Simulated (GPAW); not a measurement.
An input for GPAW 26.7.0 (GaP (P6_3mc)):

```python
import json
import numpy as np
from gpaw.mpi import world
from gpaw.response.g0w0 import G0W0

gw = G0W0('full.gpw',
    filename='gw',
    kpts=[0],
    bands=(6, 10),
    ecut=200.0,
    integrate_gamma='WS',
    ppa=True,
    ecut_extrapolation=True)
gw.calculate()
res = {mode: {k: v for k, v in r.items() if k != 'sigma_eskwn'}
       for mode, r in gw.all_results.items()}

if world.rank == 0:
    with open('result.json', 'w') as f:
        json.dump(res, f, default=lambda x: x.tolist())
```

```sh
mpirun -n 4 gpaw python run.py
```

The stored states that it reads are on a 3×3×2 mesh. The structure is hexagonal, space group P6_3mc (No. 186). Conventional cell: a = 3.842 Å, b = 3.842 Å, c = 6.333 Å, α = 90.00°, β = 90.00°, γ = 120.00°. Ga has 4 P at 2.36 to 2.37 Å nearest. Nearest to P lie 4 Ga at 2.36 to 2.37 Å. Farther neighbours are not listed.

Q: How long will it take on 4 MPI ranks of Arm Neoverse V2, shared host, and how much memory?

It took 5 min; on shared hardware allow 2.5 min to 10 min. Peak host memory was 1.7 GiB.

The screening grows as filled bands × empty bands × pairs of k points, times the square of the screening basis for the matrix.

[Paths, hosts, dates, memory and timing lines, banners, echoed tables and standing remarks are left out of the program output.]

[Logs are printed without paths, hosts, clocks, repeated set-up lines and the standing remarks that a program may print on its own settings, such as how far it seeks lower states.]

[Runs of the session that timed out or met a known fault of the program may be left out.]

[Hosts, paths, dates, database ids (printed as entryN), source tags and the programs' standing remarks are cut or masked in the printed files.]
